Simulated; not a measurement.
# The substitutional impurity Cs_Li in LiF (Fm-3m) at charge 0, part 2 of 2

Wanted: the geometry of Cs_Li at charge 0 in LiF (Fm-3m), and the states that it brings. We take a cell of 54 host atoms with 1 Li taken out and 1 Cs put in.

Plane-wave PAW DFT, PBEsol; relaxation and single points of a defect supercell.

So far: The starting structure; Relaxation, PBEsol.

### Step 3. Single point on the relaxed structure

Level of this step: plane-wave PAW DFT, PBEsol; single point of a neutral defect supercell on the structure relaxed with PBEsol; PAW set soft_1.

Defect states can disperse in a cell of this size, so the energy is taken again at a 2×2×2 shifted mesh, on the relaxed structure. This run also reports how far each state near the gap is spread.

The sampling is now a 2×2×2 shifted mesh.

Contents of q0.point/input.yaml:

```yaml
crystal:
  checkpoint: "../q0.relax.run"
  host: checkpoint
basis:
  ecutwfc: 420
  xc_grid: 2
hamiltonian:
  xc: pbesol
  pseudopotentials: { kind: paw, paw: { folder: soft_1 }, xc_functional: pbe }
kpoints:
  mp_grid: { grid: [2, 2, 2], shift: [0.5, 0.5, 0.5] }
scf:
  occupations: { method: fermi_dirac, width: 0.01 }
  max_iter: 80
output:
  forces: true
  eigenvalues: true
  charged_corrections:
    epsilon: 2.09
    static_epsilon: 9.46
    defect_position: [0.666667, 0.666667, 0.333333]
  eigenstates: { localisation: true }
  populations: true
  band_densities: [{ bands: [v1, v1] }, { bands: [c1, c1] }]
  write_density: true
  write_potential: true
  volumetric_format: npy
  elf: true
checkpoint:
  read: "../q0.relax.run"
  write: "../q0.point.run"
  compress: false
  write_wavefunctions: false
  write_every: 100000
```

On the command line:

```bash
> dft run input.yaml --threads 4 --pin off --max-ram 7536MiB --backend cpu --events-out ev --progress --plain --runs-dir out
```

Numbers of over 12 decimals in the logs are rounded to 6 here.

The log of the run:

```text
[...]
crystal.checkpoint: the structure is that of <dir>, a `relax` run, at its step 6: its result, under pbesol at a charge of 0 e; 54 atoms read, 0 with a starting moment; crystal.structure_sha256 for this input is
[...]
Crystal: 54 atoms, lattice volume = 434.138 Å³
Basis set: ecut = 420 eV, 8441 PW (Γ), exchange–correlation on 120×120×120 points (8 copies of the dense FFT grid, shifted against one another)
Bands: 192, of which v1, the nominal top of the filled ones, is band 138 counted from 1 (137 counted from 0)
Symmetry: 1 space group operations
[...]
k-points: 4 of 8 (time reversal used)
[...]
Stability of the state it starts from, as read at its close in the unpolarized treatment: not read negative (Ritz values of 1 − χ₀K, real part plus size of imaginary part, from 1.0 to 1.1, by its mixing steps under no symmetry)
[...]
iter 1 solved again at ethr=5.52e-7 eV; its pass at ethr=3.10e-3 eV (dr2=1.52e-3 eV) is discarded
[...]
SCF iter   6: F=-32553.423813 eV  HF=-32553.423813 eV  |F-HF|=1.21e-9  |Δ(HF+E_count)|=   7.96e-8  Δρ=1.23e-6  dr2=5.46e-9  ethr=3.62e-11  ⟨swp⟩=5.8  Hψ=3715  notcnv=0
SCF 1 converged in 6 iterations: F = -32553.423813 eV  dr2 = 5.46e-9
[...]
SCF converged after 6 iterations
Free energy (F): -32553.423813 eV
[...]
Internal energy: -32553.423813 eV  (E = F + TS)
E sigma→0 (E₀):  -32553.423813 eV
Fermi energy:    7.192614 eV
[...]
--- Forces (eV/Å), atoms counted from 1 ---
  atom   1  Li    -0.00452005    -0.00232201    -0.00720641
  atom   2  F     -0.00812935    -0.00885079    -0.00027402
  [... 12 atoms left out ...]
  atom  15  Li    -0.00083594     0.00390116     0.00259905
  [... 12 atoms left out ...]
  atom  28  F     -0.00633267    -0.00760236     0.01645341
  [... 3 atoms left out ...]
  atom  32  F     -0.00614530     0.01156926    -0.00701699
  [... 1 atom left out ...]
  atom  34  F     -0.01463663     0.00527958     0.00658989
  [... 4 atoms left out ...]
  atom  39  Li     0.00257428    -0.00162135     0.00294812
  [... 4 atoms left out ...]
  atom  44  F      0.01361660    -0.00762336    -0.00531904
  [... 1 atom left out ...]
  atom  46  F      0.00862320    -0.01205067     0.00821175
  [... 3 atoms left out ...]
  atom  50  F      0.00906318     0.00622056    -0.01542365
  atom  51  Cs    -0.00178363     0.00056381    -0.00025750
  [... 1 atom left out ...]
  atom  53  Li     0.00138782     0.00394185    -0.00056530
  [... 1 atom left out ...]
  max |Σ_I F_I| component: 5.29e-6 eV/Å
--- Band table (eV) ---
[...]
[... further k-points left out ...]
--- Löwdin populations: 54 sites ---
  site symbol       q [e]
     0     Li      2.2198
     1      F      7.7221
  [... 12 atoms left out ...]
    14     Li      2.2291
  [... 12 atoms left out ...]
    27      F      7.7285
  [... 3 atoms left out ...]
    31      F      7.7286
  [... 1 atom left out ...]
    33      F      7.7286
  [... 4 atoms left out ...]
    38     Li      2.2292
  [... 4 atoms left out ...]
    43      F      7.7284
  [... 1 atom left out ...]
    45      F      7.7284
  [... 3 atoms left out ...]
    49      F      7.7286
    50     Cs      7.9241
  [... 1 atom left out ...]
    52     Li      2.2292
  [... 1 atom left out ...]
  spilling = 0.006354 (of n_electrons = 276.000000)
--- Band densities, each state counted as filled ---
  window                                       electrons  max residual (eV)  cut levels
  bands: [v1, v1]                               2.000000             1.4e-9           1
  bands: [c1, c1]                               2.000000             6.9e-5           0
```

Wall time 28 s (4 threads of Arm Neoverse V2, shared host); peak memory 1.8 GiB.

Under PBEsol at a 2×2×2 shifted mesh the largest force component on this structure is 0.02 eV/Å.

States next to the filling edge at the first k-point, on the run's own zero (eigenstates.tsv). The participation number counts the atoms that a state is spread over, of 54; bands count from 0.

```
spin  band  energy (eV)  occupation  participation  largest share on  share
both   132        2.021        2.00           16.5               F46   0.10
both   133        2.043        2.00           16.6               F34   0.10
both   134        2.045        2.00           16.1               F50   0.11
both   135        2.890        2.00            7.1              Cs51   0.27
both   136        3.039        2.00            6.6              Cs51   0.25
both   137        3.039        2.00            6.5              Cs51   0.25
both   138       11.253        0.00           52.4               F16   0.02
both   139       11.707        0.00           14.6              Cs51   0.22
both   140       11.944        0.00            8.9              Cs51   0.30
both   141       11.944        0.00            8.9              Cs51   0.30
both   142       12.271        0.00           47.8                F6   0.04
```

Under PBEsol at the first k-point of a 2×2×2 shifted mesh, the highest filled state is spread over 7 of 54 atoms, and the lowest empty one, 8.21 eV above it, is spread over 52 of 54 atoms.

Valence electrons by atom (Löwdin), nearest atoms first, with the excess over far atoms of the same element, which can also hold differences between inequivalent host sites (the log counts sites from 0):

```
atom  distance from the centre (Å)  electrons  excess
Cs51                          0.01      7.924       -
 F46                          2.41      7.728   0.006
 F50                          2.42      7.729   0.007
 F44                          2.42      7.728   0.006
 F34                          2.42      7.729   0.007
 F28                          2.42      7.728   0.006
 F32                          2.42      7.729   0.007
Li15                          2.93      2.229   0.009
```

Smooth density of the highest filled band in the ac plane at fractional y = 0.667, through the centre, with atoms of Li and Cs within 0.45 Å of it.

Ten steps, logarithmic in the rise over the least value, from '0' (-0.01 Å⁻³) to '9' (0.13 Å⁻³), each cell a mean:
```
555555555555555555555555
555555555555555555555555
555555555555555555555555
555555555555555555555555
555555555555555555555555
555555555555555555555555
555555555555555555555555
555555555555555555555555
555555555555555555555555
555555555555555555555555
555555555555555555555555
555555555555666665555555
555555555555678887555555
555555555556788998755555
555555555556798799965555
555555555555799508986555
555555555555689967986555
555555555555568998886555
555555555555557899876555
555555555555555677765555
555555555555555555555555
555555555555555555555555
555555555555555555555555
555555555555555555555555
```
Columns run along a (8.5 Å), rows up along c (8.5 Å). Atoms in or near the plane, at fractional coordinates: Li at (0.01, 0.99), Li at (0.01, 0.33), Li at (0.00, 0.67), Li at (0.33, 0.00), Li at (0.32, 0.33), Li at (0.32, 0.68), Li at (0.67, 0.99), Cs at (0.67, 0.33), Li at (0.67, 0.68).

Smooth density of the lowest empty band in the ac plane at fractional y = 0.667, through the centre, with atoms of Li and Cs within 0.45 Å of it.

Ten even steps from '0' (-1.32 × 1e-2 Å⁻³) to '9' (4.63 × 1e-2 Å⁻³), each cell a mean:
```
332222222222222332333332
222222222222222222222222
222222222222222222222222
222222222222222222222222
222222222222222222222222
222222222222222222222222
222222233233332222222222
322222233333333332222222
222222233344554322222222
222222233445666532222222
222222234556788653222222
222222234566789864322222
222222234578889974322222
222222234578976564333222
222222223568983134444322
322222233356773003676532
322222233234555301598653
322222222223333543699864
332222222222233588788865
332222222222223589987765
332222222222223468876654
332222222222222356776544
322222222222222235555443
322222223222222333444433
```
Columns run along a (8.5 Å), rows up along c (8.5 Å). Atoms in or near the plane, at fractional coordinates: Li at (0.01, 0.99), Li at (0.01, 0.33), Li at (0.00, 0.67), Li at (0.33, 0.00), Li at (0.32, 0.33), Li at (0.32, 0.68), Li at (0.67, 0.99), Cs at (0.67, 0.33), Li at (0.67, 0.68).

Electrostatic potential energy in the ac plane at fractional y = 0.667, through the centre, with atoms of Li and Cs within 0.45 Å of it. With pseudopotentials it is smooth inside the atoms' cores, unlike the true potential.

Values in eV, 13 rows by 16 columns, each cell a mean:
```
-22 -11   6   8   1 -16 -13   5   8   3 -16 -20   0   8   7  -4
  4   3   6   8   8   6   5   7   8   8   5   2   5   8   8   8
  7   8   8   6   3   6   8   8   7   4   4   7   8   8   6   5
-11   5   8   3 -17 -18   1   8   7  -6 -22  -9   6   8   1 -17
-25  -6   7   7  -6 -22 -10   6   8   3 -17 -20   1   8   5 -13
  0   2   7   8   7   3   2   5   7   7   4   1   5   8   8   6
  8   8   8   8   7   8   8   6   1  -4  -1   4   7   8   8   7
 -4   6   8   4  -7  -4   5   6  -6 -17 -17 -12   1   7   4  -7
-27  -8   6   4 -16 -26  -7   5  -1 -16 -16 -16 -12   3   4 -15
 -8  -5   6   8   3  -8  -5   5   6  -3 -15 -17 -15   0   6   3
  8   7   8   8   8   7   7   8   8   7   2  -3  -3   3   7   8
  5   8   8   6   0   2   7   8   7   3   2   5   7   7   5   2
-19   0   8   5 -14 -24  -5   7   7  -6 -22 -10   6   8   3 -17
```
Columns run along a (8.5 Å; values clipped at the 3rd and 97th percentile), rows up along c (8.5 Å). Atoms in or near the plane, at fractional coordinates: Li at (0.01, 0.99), Li at (0.01, 0.33), Li at (0.00, 0.67), Li at (0.33, 0.00), Li at (0.32, 0.33), Li at (0.32, 0.68), Li at (0.67, 0.99), Cs at (0.67, 0.33), Li at (0.67, 0.68).

From the caveats of place-levels on the PBEsol run of this state at a 2×2×2 shifted mesh, each cut to its opening words:

- charge 0: its alignment with the host at atomic sites is doubtful: the cell is too small to show whether the defect's potential has decayed: take a larger one

### Step 4. Results

- charge: 0
- total moment: none, the run has no spin polarisation
- energy gained in the first finished relaxation of this state as set up: 11.01 eV, from the randomly displaced start
- largest displacement from the ideal sites: 0.42 Å
- neighbours of Cs51: F 2.41, F 2.42, F 2.42, F 2.42, F 2.42, F 2.42 Å
- move of Cs51 off its site: 0.01 Å
- highest filled state at the first k-point: spread over 7 of 54 atoms
- lowest empty state at the first k-point: 8.21 eV above it, spread over 52 of 54 atoms

At charge 0 the cell relaxes by 11.01 eV from its start (a figure that depends in part on that start) in its first finished relaxation; after the last one (PBEsol) atoms stand up to 0.42 Å from the ideal sites; at the first k-point the highest filled state is spread over 7 of 54 atoms and the lowest empty one lies 8.21 eV above it. place-levels (PBEsol) holds charge 0 at 0 μB, and puts (+1/0) at 1.01 eV and (0/−1) at 9.53 eV (with band filling) above the valence top, with a gap of 9.06 eV. The energy fell by 11.008 eV from the randomly displaced start; against the sites as typed, F34 ends farthest off, by 0.42 Å, once the mean shift is taken out. Keep in mind: the images are only 8.5 Å apart; PBEsol makes the gap too small and tends to spread out bound carriers; spin–orbit coupling, which can matter with heavy atoms, is left out.

[Logs are printed without paths, hosts, clocks, repeated set-up lines and the standing remarks that a program may print on its own settings, such as how far it seeks lower states.]

[Hosts, paths, dates, database ids (printed as entryN), source tags and the programs' standing remarks are cut or masked in the printed files.]

[A defect's name tells the site on which it was built; relaxed atoms can leave that site.]

[For some hosts the program warned that the k-mesh of the response run may be too coarse for force constants and the static dielectric constant; such warnings are not shown here.]
